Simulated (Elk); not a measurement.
**BaF2 (Fm-3m): least direct gap against volume**

The cell of BaF2 (Fm-3m) is scaled evenly and the response computed anew at each volume, on one mesh. The atoms keep their fractional positions.

Cell: a, b, c = 4.384, 4.384, 4.384 Å (primitive vectors), 3 atoms.

Method: Elk 11.2.3 (patched build), LDA, independent particles, k-mesh 9×9×9, Lorentzian half width 0.15 eV.

Launch of the response step: `OMP_NUM_THREADS=4 elk`. The series took 2.2 min in all, its band step included, on 4 threads of Arm Neoverse N1, on a shared host.

| V/V₀ | V (Å³, primitive cell) | least direct gap (eV) |
| --- | --- | --- |
| 0.94 | 56.01 | 6.857 |
| 0.96 | 57.20 | 6.761 |
| 0.98 | 58.39 | 6.659 |
| 1.00 | 59.58 | 6.559 |
| 1.02 | 60.78 | ? |
| 1.04 | 61.97 | 6.369 |
| 1.06 | 63.16 | 6.278 |

For small changes the quantity should be close to linear in ln V.

Working, on the rows shown:

| x = ln(V/V₀) | y = least direct gap |
| --- | --- |
| -0.0618754 | 6.857 |
| -0.040822 | 6.761 |
| -0.0202027 | 6.659 |
| 0 | 6.559 |
| 0.0392207 | 6.369 |
| 0.0582689 | 6.278 |

Means: x̄ = -0.0042351, ȳ = 6.5805. Σ(x − x̄)(y − ȳ) = -0.05198, Σ(x − x̄)² = 0.01073. Slope = -0.05198 / 0.01073 = -4.845; intercept = ȳ − slope · x̄ = 6.56. The line misses the rows shown by at most 0.0032 eV.

**Question.** Predict the last column of the withheld row from the fit.

**Answer.** At x = 0.019803 the line gives y = 6.464 eV. The run gave 6.463 eV, so the interpolation is off by 0.001 eV, 0.2 % of the range in the table.

Between the rows on either side of x = 0 the slope is (6.463 − 6.659) / (0.019803 − (-0.020203)) = -4.899. That is a volume deformation potential of -4.9 eV: the least direct gap on this mesh widens by 49 meV for each per cent of compression. LDA gaps are as a rule too small. Spin-orbit coupling is left out.
